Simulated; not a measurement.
**Bands, cutoff and cost in G0W0 for CdIn2S4 (Cadmoindite)**

Wanted: a G0W0 gap for CdIn2S4 (Cadmoindite) that is converged in bands and cutoff, or an estimate of the limit.

Main program and level: unnamed code; G0W0 on LDA, plane waves, PAW.

Most raw output is cut from this account.

## Step 1: Set-up

It takes space group Fd-3m (No. 227, cubic). Conventional cell: a = 10.797 Å, b = 10.797 Å, c = 10.797 Å, α = 90.00°, β = 90.00°, γ = 90.00°. Nearest to Cd lie 4 S at 2.54 Å. In has 6 S at 2.59 Å nearest. S has 1 Cd at 2.54 Å and 3 In at 2.59 Å nearest. Farther neighbours and most contacts between anions are not listed.

The cell and positions come from the Crystallography Open Database and are kept as given unless a step says otherwise. The default PAW set here is soft_2. Its files were made with PBE.

## Step 2: 174 empty bands, screening to 39 eV

Now the one-shot GW correction: screening in the RPA, then the self-energy of the levels asked for.

input.yaml

```yaml
crystal:
  lattice:
    - [0.0, 5.3985, 5.3985]
    - [5.3985, 0.0, 5.3985]
    - [5.3985, 5.3985, 0.0]
  atoms:
    - { symbol: Cd, position: [0.0, 0.0, 0.0] }
    - { symbol: Cd, position: [0.25, 0.25, 0.25] }
    - { symbol: In, position: [0.625, 0.625, 0.625] }
    - { symbol: In, position: [0.125, 0.625, 0.625] }
    - { symbol: In, position: [0.625, 0.625, 0.125] }
    - { symbol: In, position: [0.625, 0.125, 0.625] }
    - { symbol: S, position: [0.386, 0.386, 0.386] }
    - { symbol: S, position: [0.408, 0.864, 0.864] }
    - { symbol: S, position: [0.386, 0.386, 0.842] }
    - { symbol: S, position: [0.864, 0.408, 0.864] }
    - { symbol: S, position: [0.842, 0.386, 0.386] }
    - { symbol: S, position: [0.864, 0.864, 0.864] }
    - { symbol: S, position: [0.386, 0.842, 0.386] }
    - { symbol: S, position: [0.864, 0.864, 0.408] }
kpoints:
  mp_grid: { grid: [2, 2, 2] }
hamiltonian:
  xc: lda
scf:
  occupations: { method: fixed }
gw:
  n_empty_bands: 174
  ecut_chi: 39
  qp_bands: [v4, c4]
  qp_kpoints: band_edges
  screening: { model: contour_deformation }
```

Command:

```sh
$ dft run input.yaml --threads 3 --pin off --max-ram 92160MiB --backend cuda --events-out ev --progress --plain --runs-dir out --devices 1 --max-vram 13GiB
```

Wall time 11 s (1 × NVIDIA H100 80GB HBM3 (shared by 6 runs) with 3 threads of AMD EPYC 7R13 (Zen 3), shared host); peak memory 1.2 GiB.

This step gave:

```
bands summed                                 : 244
RPA ε∞ on this mesh (eigenvalues)            : 12.59, 12.59, 12.59
plane waves in the screening matrix          : 169
q-points in the mesh                         : 8
G0W0 gap on the mesh                         : 2.142 eV
k of the valence top                         : 0, 0, -0.5
k of the conduction bottom                   : 0, 0, 0
starting gap on the mesh                     : 1.173 eV
Z at the valence top                         : 0.7442
Z at the conduction bottom                   : 0.7829
least direct G0W0 gap on the computed points : 2.204 eV
```

The gap on the mesh goes from 1.17 eV to 2.14 eV, a correction of +0.97 eV. Between the two edge states, bare exchange in place of the xc potential would open the gap by 7.26 eV, and correlation takes back 6.29 eV.

## Step 3: 492 empty bands, screening to 78 eV

Another rung: the empty bands reach about as high as the screening cutoff, so the two stay in balance.

Changes to input.yaml since step 2:

```diff
@@ -27,4 +27,4 @@
 gw:
-  n_empty_bands: 174
-  ecut_chi: 39
+  n_empty_bands: 492
+  ecut_chi: 78
   qp_bands: [v4, c4]
```

Run time: 13 s. Hardware: 1 × NVIDIA H100 80GB HBM3 (shared by 6 runs) with 3 threads; peak memory 1.6 GiB; 11 s of CPU time.

Numbers from this step:

```yaml
bands_summed: 562
rpa_eps_infinity_on_this_mesh_eigenvalues: 12.41, 12.41, 12.41
plane_waves_in_the_screening_matrix: 531
q_points_in_the_mesh: 8
g0w0_gap_on_the_mesh: 2.108 eV
k_of_the_valence_top: 0, 0, -0.5
k_of_the_conduction_bottom: 0, 0, 0
starting_gap_on_the_mesh: 1.173 eV
z_at_the_valence_top: 0.7372
z_at_the_conduction_bottom: 0.7774
least_direct_g0w0_gap_on_the_computed_points: 2.170 eV
```

Against the run with 2×2×2 mesh, 174 empty bands, screening to 39 eV, the gap moves by −0.03 eV.

## Step 4: 1059 empty bands, screening to 130 eV

Changes to input.yaml since step 3:

```diff
@@ -27,4 +27,4 @@
 gw:
-  n_empty_bands: 492
-  ecut_chi: 78
+  n_empty_bands: 1059
+  ecut_chi: 130.0
   qp_bands: [v4, c4]
```

The job ended after 35 s (1 × NVIDIA H100 80GB HBM3 (shared by 6 runs) with 3 threads; peak memory 2.3 GiB).

Numbers from this step:

* bands summed: 1129
* RPA ε∞ on this mesh (eigenvalues): 12.37, 12.37, 12.37
* plane waves in the screening matrix: 1067
* G0W0 gap on the mesh: 2.127 eV
* k of the valence top: 0, 0, -0.5
* k of the conduction bottom: 0, 0, 0
* starting gap on the mesh: 1.173 eV
* least direct G0W0 gap on the computed points: 2.187 eV

Against the run with 2×2×2 mesh, 492 empty bands, screening to 78 eV, the gap moves by +0.019 eV.

## Step 5: Changing the frequency model: 2×2×2 mesh, 1059 empty bands, screening to 130 eV, plasmon pole

A plasmon pole stands in for the full frequency dependence of the screening; this run shows what that costs in accuracy.

Changes to input.yaml since step 4:

```diff
@@ -31,2 +31,2 @@
   qp_kpoints: band_edges
-  screening: { model: contour_deformation }
+  screening: { model: godby_needs }
```

Elapsed: 22 s, on 1 × NVIDIA H100 80GB HBM3 (shared by 6 runs) with 3 threads; peak memory 2.7 GiB; 41 s of CPU time.

Numbers from this step:

| Item | Value |
| --- | --- |
| bands summed | 1129 |
| plasmon-pole fit frequency | 24.77 eV |
| RPA ε∞ on this mesh (eigenvalues) | 12.37, 12.37, 12.37 |
| plane waves in the screening matrix | 1067 |
| G0W0 gap on the mesh | 2.171 eV |
| k of the valence top | 0, 0, -0.5 |
| k of the conduction bottom | 0, 0, 0 |
| starting gap on the mesh | 1.173 eV |
| least direct G0W0 gap on the computed points | 2.237 eV |

Against the run with 2×2×2 mesh, 1059 empty bands, screening to 130 eV, the gap moves by +0.04 eV.

## Step 6: Changing the files and raising the bands: 2×2×2 mesh, 1569 empty bands, screening to 169 eV, hard PAW files

Other atomic data (hard PAW) test the pseudisation: the cutoff goes from 420 to 710 eV and the valence electrons from 140 to 172, which opens shells that were frozen. Bands and screening cutoff change too, so the step is no clean test of the files.

Changes to input.yaml since step 5:

```diff
@@ -24,2 +24,3 @@
   xc: lda
+  pseudopotentials: { kind: paw, source: dft }
 scf:
@@ -27,6 +28,6 @@
 gw:
-  n_empty_bands: 1059
-  ecut_chi: 130.0
+  n_empty_bands: 1569
+  ecut_chi: 169.0
   qp_bands: [v4, c4]
   qp_kpoints: band_edges
-  screening: { model: godby_needs }
+  screening: { model: contour_deformation }
```

It took 32 s on 1 × NVIDIA H100 80GB HBM3 (shared by 6 runs) with 3 threads; peak memory 4.1 GiB.

Numbers from this step:

- bands summed: 1655
- RPA ε∞ on this mesh (eigenvalues): 12.36, 12.36, 12.36
- plane waves in the screening matrix: 1471
- G0W0 gap on the mesh: 2.127 eV
- k of the valence top: 0, 0, -0.5
- k of the conduction bottom: 0, 0, 0
- starting gap on the mesh: 1.175 eV
- least direct G0W0 gap on the computed points: 2.182 eV

Against the run with 2×2×2 mesh, 1059 empty bands, screening to 130 eV, the gap moves by −0.0001 eV.

## Step 7: Convergence and cost

Times are wall times on 1 × NVIDIA H100 80GB HBM3 (shared by 6 runs) with 3 threads of AMD EPYC 7R13 (Zen 3), shared host, good to a factor of about two.

| mesh | files | frequency | bands summed | cutoff (eV) | start (eV) | G0W0 (eV) | time | host memory (GiB) |
| --- | --- | --- | --- | --- | --- | --- | --- | --- |
| 2×2×2 | default PAW | contour deformation | 244 | 39 | 1.173 | 2.142 | 11 s | 1.2 |
| 2×2×2 | default PAW | contour deformation | 562 | 78 | 1.173 | 2.108 | 13 s | 1.6 |
| 2×2×2 | default PAW | contour deformation | 1129 | 130 | 1.173 | 2.127 | 35 s | 2.3 |
| 2×2×2 | default PAW | plasmon pole | 1129 | 130 | 1.173 | 2.171 | 22 s | 2.7 |
| 2×2×2 | hard PAW | contour deformation | 1655 | 169 | 1.175 | 2.127 | 32 s | 4.1 |

How the two edges are built up, in eV (the quasiparticle level is the starting level plus Σx plus Σc less Vxc):

| run | edge | start | Σx | Σc | Vxc | Z | QP |
| --- | --- | --- | --- | --- | --- | --- | --- |
| 244 bands | valence top | 6.77 | -19.30 | 2.76 | -16.69 | 0.74 | 6.92 |
| 244 bands | conduction bottom | 7.94 | -10.71 | -3.53 | -15.36 | 0.78 | 9.06 |
| 562 bands | valence top | 6.77 | -19.30 | 2.43 | -16.69 | 0.74 | 6.58 |
| 562 bands | conduction bottom | 7.94 | -10.71 | -3.90 | -15.36 | 0.78 | 8.69 |
| 1129 bands | valence top | 6.77 | -19.30 | 2.18 | -16.69 | 0.73 | 6.33 |
| 1129 bands | conduction bottom | 7.94 | -10.71 | -4.13 | -15.36 | 0.78 | 8.46 |

## Step 8: Results

| Item | Value |
| --- | --- |
| 244 bands, 39 eV | 2.142 eV |
| 562 bands, 78 eV | 2.108 eV |
| 1129 bands, 130 eV | 2.127 eV |
| mesh and start | 2×2×2, LDA |

From 244 to 1129 bands the gap moves by −0.01 eV while the time grows 3.2-fold. Σc changes by −0.58 eV at the valence top and −0.60 eV at the conduction bottom, so the levels themselves move more than the gap between them. The gap turns back along the series, so no limit is drawn from it. The plasmon-pole model gives +0.04 eV against contour deformation, 5 % of the correction. With hard PAW files and 1655 bands the gap is 2.13 eV. The 2×2×2 mesh misses a band edge: over a band path and its finer mesh (run apart) the LDA gap is 1.14 eV, so the G0W0 gap over the zone may lie about 0.03 eV below its value on the mesh. The 2×2×2 mesh is coarse for this cell (its supercell is 15 Å along the shortest edge). The RPA ε∞ on it, from the LDA start, is 12.37; such meshes misread the long-range screening, most where the gap is narrow. The many-body steps are scalar-relativistic: spin-orbit coupling is not in them.

[Paths, hosts, dates, memory and timing lines, banners, echoed tables and standing remarks are left out of the program output.]

[Logs are printed without paths, hosts, clocks, repeated set-up lines and the standing remarks that a program may print on its own settings, such as how far it seeks lower states.]

[Runs of the session that timed out or met a known fault of the program may be left out.]

[Cells called generated may have been cut or substituted from an entry of the Crystallography Open Database or the Materials Project.]

[Hosts, paths, dates, database ids (printed as entryN), source tags and the programs' standing remarks are cut or masked in the printed files.]
